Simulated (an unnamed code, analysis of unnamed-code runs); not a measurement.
# CaC2 (C2/m), nudged elastic band: Li_i hop between interstitial places (q = +1), part 3 of 4

How high is the barrier when Li changes place in CaC2 (C2/m)? The case: Li_i hop between interstitial places, charge +1, in a cell of 36 host atoms with 1 Li put in.

unnamed code; plane-wave PAW DFT, r2SCAN; nudged elastic band between two relaxed defect structures at fixed charge in a uniform background.

So far: Starting point; Relaxation of the start point, charge +1; Relaxation of the end point, charge +1.

## Step 4: Nudged elastic band, charge +1

7 movable images are laid between the ends on a pair-potential path, which keeps atoms from colliding in the first guess. Each image feels the true force across the path and a spring force along it. The highest image is set to climb to the top of the path.

This step: plane-wave PAW DFT, r2SCAN; nudged elastic band between two relaxed defect structures at fixed charge in a uniform background.

qp1.neb/input.yaml reads:

```yaml
crystal:
  lattice:
    - [0.0, -11.47202954, 0.0]
    - [-7.16182549, 3.82400985, 0.00052577]
    - [2.16598813, 0.0, -7.07814921]
  atoms:
    - { symbol: Ca, position: [0.06764254, 0.20012639, 0.24786703] }
    - { symbol: Ca, position: [0.24494191, 0.28654096, 0.76018291] }
    - { symbol: C, position: [0.31150902, 0.41795429, 0.43625688] }
    - { symbol: C, position: [0.01640999, 0.07761243, 0.56347908] }
    - { symbol: C, position: [0.17903752, 0.04022804, 0.93981169] }
    - { symbol: C, position: [0.15482897, 0.45410454, 0.06028589] }
    - { symbol: Ca, position: [0.06987849, 0.70459937, 0.25266274] }
    - { symbol: Ca, position: [0.26223553, 0.79274616, 0.74603073] }
    - { symbol: C, position: [0.31959445, 0.93731249, 0.44836878] }
    - { symbol: C, position: [0.02245483, 0.58138334, 0.56338361] }
    - { symbol: C, position: [0.18166999, 0.55436165, 0.94776321] }
    - { symbol: C, position: [0.14859405, 0.94557041, 0.057208] }
    - { symbol: Ca, position: [0.39838619, 0.19458795, 0.21448606] }
    - { symbol: Ca, position: [0.60904904, 0.2895077, 0.76000063] }
    - { symbol: C, position: [0.63471946, 0.41834604, 0.43793863] }
    - { symbol: C, position: [0.36622365, 0.11016581, 0.54921324] }
    - { symbol: C, position: [0.50976045, 0.04625725, 0.94511198] }
    - { symbol: C, position: [0.48994299, 0.46990343, 0.05020243] }
    - { symbol: Ca, position: [0.40315721, 0.70344767, 0.25072729] }
    - { symbol: Ca, position: [0.60864095, 0.82262999, 0.76744667] }
    - { symbol: C, position: [0.64115822, 0.9192374, 0.43871392] }
    - { symbol: C, position: [0.36273689, 0.57860544, 0.56251846] }
    - { symbol: C, position: [0.50417326, 0.51685325, 0.90046206] }
    - { symbol: C, position: [0.48861162, 0.9449161, 0.05528518] }
    - { symbol: Ca, position: [0.73820034, 0.20597591, 0.25419907] }
    - { symbol: Ca, position: [0.9341619, 0.30501882, 0.75943661] }
    - { symbol: C, position: [0.97882745, 0.42060485, 0.43959119] }
    - { symbol: C, position: [0.69728349, 0.07903411, 0.56500967] }
    - { symbol: C, position: [0.85123167, 0.05571879, 0.95047636] }
    - { symbol: C, position: [0.81810214, 0.45138962, 0.06218258] }
    - { symbol: Ca, position: [0.73565519, 0.70360749, 0.2485778] }
    - { symbol: Ca, position: [0.92875117, 0.79579124, 0.75514004] }
    - { symbol: C, position: [0.97454938, 0.91746682, 0.43951886] }
    - { symbol: C, position: [0.68445731, 0.57903753, 0.56384237] }
    - { symbol: C, position: [0.8480515, 0.5494482, 0.94755952] }
    - { symbol: C, position: [0.8168472, 0.95001713, 0.05828476] }
    - { symbol: Li, position: [0.47162591, 0.4225998, 0.59721848] }
total_charge: 1
basis:
  ecutwfc: 500
  xc_grid: 2
hamiltonian:
  xc: r2scan
kpoints:
  mp_grid: { grid: [1, 1, 1] }
scf:
  occupations: { method: fixed }
  max_iter: 60
output:
  forces: true
neb:
  images: 7
  f_tol: 0.05
  climbing: true
  initial_path: idpp
  max_iterations: 45
  order_check: false
  final_atoms:
    - { symbol: Ca, position: [0.07018519, 0.20390865, 0.24983005] }
    - { symbol: Ca, position: [0.26361554, 0.29599209, 0.75642053] }
    - { symbol: C, position: [0.31448589, 0.42052382, 0.44115787] }
[... 9 atom lines left out ...]
    - { symbol: Ca, position: [0.39023037, 0.17695195, 0.23751512] }
[... 1 atom line left out ...]
    - { symbol: C, position: [0.63615641, 0.4207657, 0.44217951] }
    - { symbol: C, position: [0.35815988, 0.08019724, 0.56634438] }
[... 1 atom line left out ...]
    - { symbol: C, position: [0.49476451, 0.48277009, 0.10442117] }
    - { symbol: Ca, position: [0.38990626, 0.71004894, 0.24516645] }
    - { symbol: Ca, position: [0.60087906, 0.80525236, 0.79046919] }
    - { symbol: C, position: [0.63264802, 0.88933742, 0.45577094] }
    - { symbol: C, position: [0.36444668, 0.58121395, 0.56710063] }
    - { symbol: C, position: [0.5094317, 0.52990728, 0.95475596] }
[... 10 atom lines left out ...]
    - { symbol: C, position: [0.68755755, 0.58141549, 0.56844006] }
[... 2 atom lines left out ...]
    - { symbol: Li, position: [0.52730055, 0.57676975, 0.40765966] }
```

Command:

```
> dft run input.yaml --threads 4 --pin off --max-ram 7536MiB --backend cpu --events-out ev --progress --plain --runs-dir out
```

Numbers of over 12 decimals in the logs are rounded to 6 here.

Log:

```text
[...]
Warning: neb: disabling space-group detection — the band's intermediate images generally break the endpoint symmetry, so no spatial operation reduces the k-mesh or symmetrises the density, except that a semilocal band can use its path's symmetry ahead of [...]
[...]
parallel-image band execution: 4 concurrent image workers
NEB image 0
Crystal: 37 atoms, lattice volume = 581.532 Å³
Basis set: ecut = 500 eV, 14771 PW (Γ), exchange–correlation on 180×120×108 points (8 copies of the dense FFT grid, shifted against one another)
Bands: 146, of which v1, the nominal top of the filled ones, is band 109 counted from 1 (108 counted from 0)
Symmetry: 1 space group operations
k-points: 1
[...]
SCF iter   1: F=-28117.389443 eV  HF=-28117.111195 eV  |F-HF|=2.78e-1  |Δ(HF+E_count)|=         —  Δρ=5.46e-3  dr2=1.39e-1  dr2_τ=3.95e0  ethr=1.77e-3  ⟨swp⟩=5.0  Hψ=496  notcnv=0  defer=34
[...]
SCF iter   9: F=-28117.444970 eV  HF=-28117.444970 eV  |F-HF|=9.93e-9  |Δ(HF+E_count)|=   7.53e-8  Δρ=1.62e-6  dr2=1.89e-8  dr2_τ=1.85e-9  ethr=4.59e-11  ⟨swp⟩=4.0  Hψ=411  notcnv=0
SCF 1 converged in 9 iterations: F = -28117.444970 eV  dr2 = 1.89e-8
[...]
NSCF: frozen V_eff on 1 k-points
NEB image 8
SCF iter   1: F=-28117.389336 eV  HF=-28117.111091 eV  |F-HF|=2.78e-1  |Δ(HF+E_count)|=         —  Δρ=5.46e-3  dr2=1.39e-1  dr2_τ=3.95e0  ethr=1.77e-3  ⟨swp⟩=5.0  Hψ=496  notcnv=0  defer=34
[...]
SCF iter   9: F=-28117.444808 eV  HF=-28117.444808 eV  |F-HF|=1.47e-8  |Δ(HF+E_count)|=   7.66e-8  Δρ=1.71e-6  dr2=2.40e-8  dr2_τ=2.28e-9  ethr=4.59e-11  ⟨swp⟩=4.0  Hψ=415  notcnv=0
SCF 2 converged in 9 iterations: F = -28117.444808 eV  dr2 = 2.40e-8
[...]
NEB end point (image 0): max|allowed force component| = 6.571e-3 eV/Å (the criterion of neb.relax_end_points is 1.000e-2)
NEB end point (image 8): max|allowed force component| = 1.016e-2 eV/Å (the criterion of neb.relax_end_points is 1.000e-2)
NEB image 1
SCF iter   1: F=-28117.228176 eV  HF=-28116.955178 eV  |F-HF|=2.73e-1  |Δ(HF+E_count)|=         —  Δρ=5.48e-3  dr2=1.42e-1  dr2_τ=3.95e0  ethr=1.77e-3  ⟨swp⟩=5.0  Hψ=497  notcnv=0  defer=34
[...]
SCF iter   9: F=-28117.285388 eV  HF=-28117.285388 eV  |F-HF|=3.93e-8  |Δ(HF+E_count)|=   8.23e-8  Δρ=2.44e-6  dr2=5.46e-8  dr2_τ=5.21e-9  ethr=4.59e-11  ⟨swp⟩=4.0  Hψ=415  notcnv=0
SCF 3 converged in 9 iterations: F = -28117.285388 eV  dr2 = 5.46e-8
NEB image 2
SCF iter   1: F=-28116.894865 eV  HF=-28116.633750 eV  |F-HF|=2.61e-1  |Δ(HF+E_count)|=         —  Δρ=5.52e-3  dr2=1.54e-1  dr2_τ=3.95e0  ethr=1.77e-3  ⟨swp⟩=5.0  Hψ=500  notcnv=0  defer=33
[...]
SCF iter   9: F=-28116.958044 eV  HF=-28116.958044 eV  |F-HF|=4.02e-8  |Δ(HF+E_count)|=   7.85e-8  Δρ=2.51e-6  dr2=5.68e-8  dr2_τ=5.42e-9  ethr=4.59e-11  ⟨swp⟩=4.0  Hψ=420  notcnv=0
SCF 4 converged in 9 iterations: F = -28116.958044 eV  dr2 = 5.68e-8
NEB image 3
SCF iter   1: F=-28116.580279 eV  HF=-28116.334204 eV  |F-HF|=2.46e-1  |Δ(HF+E_count)|=         —  Δρ=5.58e-3  dr2=1.70e-1  dr2_τ=3.96e0  ethr=1.77e-3  ⟨swp⟩=5.0  Hψ=500  notcnv=0  defer=34
[...]
SCF iter   9: F=-28116.651211 eV  HF=-28116.651211 eV  |F-HF|=2.39e-8  |Δ(HF+E_count)|=   5.97e-8  Δρ=2.04e-6  dr2=3.71e-8  dr2_τ=3.57e-9  ethr=4.59e-11  ⟨swp⟩=4.0  Hψ=416  notcnv=0
SCF 5 converged in 9 iterations: F = -28116.651211 eV  dr2 = 3.71e-8
NEB image 4
SCF iter   1: F=-28116.452044 eV  HF=-28116.212191 eV  |F-HF|=2.40e-1  |Δ(HF+E_count)|=         —  Δρ=5.61e-3  dr2=1.77e-1  dr2_τ=3.97e0  ethr=1.77e-3  ⟨swp⟩=5.0  Hψ=497  notcnv=0  defer=34
[...]
SCF iter   9: F=-28116.526326 eV  HF=-28116.526326 eV  |F-HF|=1.07e-8  |Δ(HF+E_count)|=   3.32e-8  Δρ=1.64e-6  dr2=2.17e-8  dr2_τ=2.03e-9  ethr=4.59e-11  ⟨swp⟩=4.0  Hψ=415  notcnv=0
SCF 6 converged in 9 iterations: F = -28116.526326 eV  dr2 = 2.17e-8
NEB image 5
SCF iter   1: F=-28116.577840 eV  HF=-28116.330552 eV  |F-HF|=2.47e-1  |Δ(HF+E_count)|=         —  Δρ=5.59e-3  dr2=1.69e-1  dr2_τ=3.96e0  ethr=1.77e-3  ⟨swp⟩=5.0  Hψ=497  notcnv=0  defer=34
[...]
SCF iter   9: F=-28116.648273 eV  HF=-28116.648273 eV  |F-HF|=1.85e-8  |Δ(HF+E_count)|=   5.63e-8  Δρ=1.89e-6  dr2=3.08e-8  dr2_τ=3.03e-9  ethr=4.59e-11  ⟨swp⟩=4.0  Hψ=415  notcnv=0
SCF 7 converged in 9 iterations: F = -28116.648273 eV  dr2 = 3.08e-8
NEB image 6
SCF iter   1: F=-28116.890797 eV  HF=-28116.628914 eV  |F-HF|=2.62e-1  |Δ(HF+E_count)|=         —  Δρ=5.53e-3  dr2=1.54e-1  dr2_τ=3.95e0  ethr=1.77e-3  ⟨swp⟩=5.0  Hψ=497  notcnv=0  defer=34
[...]
SCF iter   9: F=-28116.953609 eV  HF=-28116.953609 eV  |F-HF|=1.45e-8  |Δ(HF+E_count)|=   5.14e-8  Δρ=1.68e-6  dr2=2.43e-8  dr2_τ=2.32e-9  ethr=4.59e-11  ⟨swp⟩=4.0  Hψ=415  notcnv=0
SCF 8 converged in 9 iterations: F = -28116.953609 eV  dr2 = 2.43e-8
NEB image 7
SCF iter   1: F=-28117.225033 eV  HF=-28116.951698 eV  |F-HF|=2.73e-1  |Δ(HF+E_count)|=         —  Δρ=5.48e-3  dr2=1.42e-1  dr2_τ=3.95e0  ethr=1.77e-3  ⟨swp⟩=5.0  Hψ=497  notcnv=0  defer=34
[...]
SCF iter   9: F=-28117.282165 eV  HF=-28117.282165 eV  |F-HF|=1.15e-8  |Δ(HF+E_count)|=   5.74e-8  Δρ=1.55e-6  dr2=1.99e-8  dr2_τ=1.82e-9  ethr=4.59e-11  ⟨swp⟩=4.0  Hψ=415  notcnv=0
SCF 9 converged in 9 iterations: F = -28117.282165 eV  dr2 = 1.99e-8
NEB iter   1: max|band force component| = 7.638e-1 eV/Å  barrier→ = 0.9186 eV  barrier← = 0.9185 eV  Δτ_max = 0.2000 Å  (81 SCF iters)
NEB image 1
[...]
SCF iter   9: F=-28117.269883 eV  HF=-28117.269883 eV  |F-HF|=9.86e-9  |Δ(HF+E_count)|=   6.75e-8  Δρ=2.31e-6  dr2=2.72e-8  dr2_τ=3.35e-9  ethr=4.59e-11  ⟨swp⟩=3.0  Hψ=469  notcnv=0
SCF 10 converged in 9 iterations: F = -28117.269883 eV  dr2 = 2.72e-8
NEB image 2
[...]
SCF iter  10: F=-28116.918991 eV  HF=-28116.918991 eV  |F-HF|=1.86e-9  |Δ(HF+E_count)|=   1.45e-8  Δρ=1.11e-6  dr2=6.35e-9  dr2_τ=6.47e-10  ethr=4.59e-11  ⟨swp⟩=4.0  Hψ=403  notcnv=0
SCF 11 converged in 10 iterations: F = -28116.918991 eV  dr2 = 6.35e-9
NEB image 3
[...]
SCF iter  10: F=-28116.597404 eV  HF=-28116.597404 eV  |F-HF|=4.00e-9  |Δ(HF+E_count)|=   2.10e-9  Δρ=1.24e-6  dr2=7.02e-9  dr2_τ=8.69e-10  ethr=4.59e-11  ⟨swp⟩=4.0  Hψ=404  notcnv=0
SCF 12 converged in 10 iterations: F = -28116.597404 eV  dr2 = 7.02e-9
NEB image 4
[...]
NEB iter   6: max|band force component| = 2.837e-1 eV/Å  barrier→ = 0.7100 eV  barrier← = 0.7098 eV  CI = image 4  Δτ_max = 0.0162 Å  (48 SCF iters)
[...]
NEB iter   7: max|band force component| = 7.655e-2 eV/Å  barrier→ = 0.7068 eV  barrier← = 0.7066 eV  CI = image 4  Δτ_max = 0.0071 Å  (42 SCF iters)
NEB image 1
[...]
SCF iter   6: F=-28117.356240 eV  HF=-28117.356240 eV  |F-HF|=5.28e-10  |Δ(HF+E_count)|=   3.05e-8  Δρ=9.56e-7  dr2=5.66e-9  dr2_τ=5.42e-10  ethr=4.59e-11  ⟨swp⟩=2.0  Hψ=430  notcnv=0
SCF 52 converged in 6 iterations: F = -28117.356240 eV  dr2 = 5.66e-9
NEB image 2
[...]
SCF iter   6: F=-28117.104422 eV  HF=-28117.104422 eV  |F-HF|=8.62e-10  |Δ(HF+E_count)|=   4.10e-8  Δρ=1.47e-6  dr2=1.29e-8  dr2_τ=1.38e-9  ethr=4.59e-11  ⟨swp⟩=3.0  Hψ=475  notcnv=0
SCF 53 converged in 6 iterations: F = -28117.104422 eV  dr2 = 1.29e-8
NEB image 3
[...]
SCF iter   6: F=-28116.846031 eV  HF=-28116.846031 eV  |F-HF|=3.27e-10  |Δ(HF+E_count)|=   4.48e-8  Δρ=1.71e-6  dr2=1.83e-8  dr2_τ=2.10e-9  ethr=4.59e-11  ⟨swp⟩=3.0  Hψ=485  notcnv=0
SCF 54 converged in 6 iterations: F = -28116.846031 eV  dr2 = 1.83e-8
NEB image 4
[...]
SCF iter   6: F=-28116.738661 eV  HF=-28116.738661 eV  |F-HF|=3.90e-9  |Δ(HF+E_count)|=   4.08e-8  Δρ=1.84e-6  dr2=2.34e-8  dr2_τ=2.89e-9  ethr=4.59e-11  ⟨swp⟩=3.0  Hψ=486  notcnv=0
SCF 55 converged in 6 iterations: F = -28116.738661 eV  dr2 = 2.34e-8
NEB image 5
[...]
SCF iter   6: F=-28116.847451 eV  HF=-28116.847451 eV  |F-HF|=1.04e-9  |Δ(HF+E_count)|=   3.30e-8  Δρ=1.51e-6  dr2=1.48e-8  dr2_τ=1.69e-9  ethr=4.59e-11  ⟨swp⟩=3.0  Hψ=431  notcnv=0
SCF 56 converged in 6 iterations: F = -28116.847451 eV  dr2 = 1.48e-8
NEB image 6
[...]
SCF iter   6: F=-28117.103701 eV  HF=-28117.103701 eV  |F-HF|=2.46e-9  |Δ(HF+E_count)|=   1.10e-8  Δρ=1.26e-6  dr2=1.06e-8  dr2_τ=1.37e-9  ethr=4.59e-11  ⟨swp⟩=4.0  Hψ=398  notcnv=0
SCF 57 converged in 6 iterations: F = -28117.103701 eV  dr2 = 1.06e-8
NEB image 7
[...]
SCF iter   5: F=-28117.351033 eV  HF=-28117.351033 eV  |F-HF|=4.06e-8  |Δ(HF+E_count)|=   1.22e-7  Δρ=3.02e-6  dr2=6.70e-8  dr2_τ=8.39e-9  ethr=4.59e-11  ⟨swp⟩=4.0  Hψ=464  notcnv=0
SCF 58 converged in 5 iterations: F = -28117.351033 eV  dr2 = 6.70e-8
NEB image 1
[...]
NEB image 2
[...]
NEB image 3
[...]
NEB image 5
[...]
NEB image 6
[...]
NEB image 7
[...]
NEB image 4
[...]
the band table was solved once a step of the walk had ended and its energy, with any forces and stress, was formed, with the checks that follow a solve (798 applications of the Hamiltonian). They found nothing against the state; [...]
NEB iter   8: max|band force component| = 1.183e-2 eV/Å  barrier→ = 0.7063 eV  barrier← = 0.7061 eV  CI = image 4  Δτ_max = 0.0000 Å  (41 SCF iters)
NEB image 4
[...]
SCF iter   2: F=-28116.738661 eV  HF=-28116.738661 eV  |F-HF|=1.76e-9  |Δ(HF+E_count)|=   2.36e-9  Δρ=9.74e-7  dr2=5.52e-9  dr2_τ=6.25e-10  ethr=1.07e-11  ⟨swp⟩=3.0  Hψ=319  notcnv=0
SCF 59 converged in 2 iterations: F = -28116.738661 eV  dr2 = 5.52e-9
[...]
SCF converged after 2 iterations
Free energy (F): -28116.738661 eV
[...]
Internal energy: -28116.738661 eV  (E = F + TS)
E sigma→0 (E₀):  -28116.738661 eV
Fermi energy:    4.144496 eV
[...]
--- Forces (eV/Å), atoms counted from 1 ---
  atom   1  Ca     0.00072957     0.00072674     0.00032646
  atom   2  Ca    -0.00126271     0.00070983    -0.00105673
  atom   3  C     -0.00082522     0.00687708    -0.00134773
  [... 9 atoms left out ...]
  atom  13  Ca     0.00424057     0.00272168     0.00471854
  [... 1 atom left out ...]
  atom  15  C     -0.00431013    -0.01183660    -0.00541862
  atom  16  C     -0.00151337    -0.00211062     0.00128570
  [... 3 atoms left out ...]
  atom  20  Ca     0.00714386    -0.00490476     0.00833203
  atom  21  C     -0.00256705     0.00118555     0.00081526
  atom  22  C     -0.00056522     0.00232139    -0.00155513
  atom  23  C      0.00254155     0.00092178    -0.00397184
  [... 10 atoms left out ...]
  atom  34  C     -0.00157824     0.00767414    -0.00326318
  [... 2 atoms left out ...]
  atom  37  Li     0.00423675    -0.00190468     0.00465440
  max |Σ_I F_I| component: 7.38e-3 eV/Å
--- Band table (eV) ---
[...]
this run last wrote the band of iteration 8 to <dir>
--- NEB band (9 images, 8 band iterations, 445 SCF iterations) ---
  forward barrier  = 0.706309 eV
  backward barrier = 0.706147 eV
  climbing image's point = of an order that was not read
  energies are F+E_penalty+E_count in eV, relative to image 0
  image     s (Å)  Δ vs image 0  max|band force component| (eV/Å)
      0    0.0000      0.000000                                 —
      1    0.3095      0.088730                          3.215e-3
      2    0.6191      0.340549                          6.753e-3
      3    0.9289      0.598939                          8.632e-3
  *   4    1.2388      0.706309                          1.183e-2
      5    1.5524      0.597519                          7.846e-3
      6    1.8658      0.341270                          5.723e-3
      7    2.1791      0.093937                          3.128e-3
      8    2.4923      0.000162                                 —
  climbing-image geometry (image 4):
  cell:  # Å, volume = 581.5324 Å³
    - [0.0, -11.47202954, 0.0]
    - [-7.16182549, 3.82400985, 0.00052577]
    - [2.16598813, 0.0, -7.07814921]
  atoms:
    - { symbol: Ca, position: [0.067179, 0.200828, 0.247740] }
    - { symbol: Ca, position: [0.259028, 0.295327, 0.757260] }
    - { symbol: C, position: [0.305722, 0.415155, 0.433474] }
    - { symbol: C, position: [0.022822, 0.079418, 0.564798] }
    - { symbol: C, position: [0.180963, 0.044728, 0.940966] }
    - { symbol: C, position: [0.153736, 0.453089, 0.057149] }
    - { symbol: Ca, position: [0.066450, 0.699996, 0.248289] }
    - { symbol: Ca, position: [0.260099, 0.795500, 0.744846] }
    - { symbol: C, position: [0.312017, 0.928452, 0.437625] }
    - { symbol: C, position: [0.020728, 0.580620, 0.564060] }
    - { symbol: C, position: [0.182710, 0.554676, 0.945615] }
    - { symbol: C, position: [0.145148, 0.943762, 0.052982] }
    - { symbol: Ca, position: [0.389426, 0.174224, 0.215583] }
    - { symbol: Ca, position: [0.598165, 0.294654, 0.756868] }
    - { symbol: C, position: [0.641670, 0.419641, 0.439974] }
    - { symbol: C, position: [0.361047, 0.094852, 0.553720] }
    - { symbol: C, position: [0.506619, 0.047696, 0.945898] }
    - { symbol: C, position: [0.486509, 0.458511, 0.060359] }
    - { symbol: Ca, position: [0.399567, 0.703195, 0.246314] }
    - { symbol: Ca, position: [0.613436, 0.833498, 0.794786] }
    - { symbol: C, position: [0.635871, 0.898611, 0.454032] }
    - { symbol: C, position: [0.349575, 0.574899, 0.559556] }
    - { symbol: C, position: [0.513222, 0.543325, 0.934515] }
    - { symbol: C, position: [0.493329, 0.952964, 0.060431] }
    - { symbol: Ca, position: [0.739198, 0.205985, 0.262928] }
    - { symbol: Ca, position: [0.933458, 0.300143, 0.756745] }
    - { symbol: C, position: [0.978220, 0.419248, 0.441813] }
    - { symbol: C, position: [0.686133, 0.067596, 0.565393] }
    - { symbol: C, position: [0.855511, 0.057046, 0.953652] }
    - { symbol: C, position: [0.815919, 0.443263, 0.058765] }
    - { symbol: Ca, position: [0.739479, 0.702377, 0.246020] }
    - { symbol: Ca, position: [0.932926, 0.799875, 0.758581] }
    - { symbol: C, position: [0.975365, 0.919094, 0.439387] }
    - { symbol: C, position: [0.696548, 0.579583, 0.567099] }
    - { symbol: C, position: [0.844660, 0.545307, 0.947644] }
    - { symbol: C, position: [0.818487, 0.956719, 0.066168] }
    - { symbol: Li, position: [0.501739, 0.507960, 0.509204] }
```

It took 6.7 min on 4 threads of Arm Neoverse V1, shared host; peak memory 2.6 GiB; 23 min of CPU time.

(Continued in part 4 of 4.)

[Logs are printed without paths, hosts, clocks, repeated set-up lines and the standing remarks that a program may print on its own settings, such as how far it seeks lower states.]

[Hosts, paths, dates, database ids (printed as entryN), source tags and the programs' standing remarks are cut or masked in the printed files.]
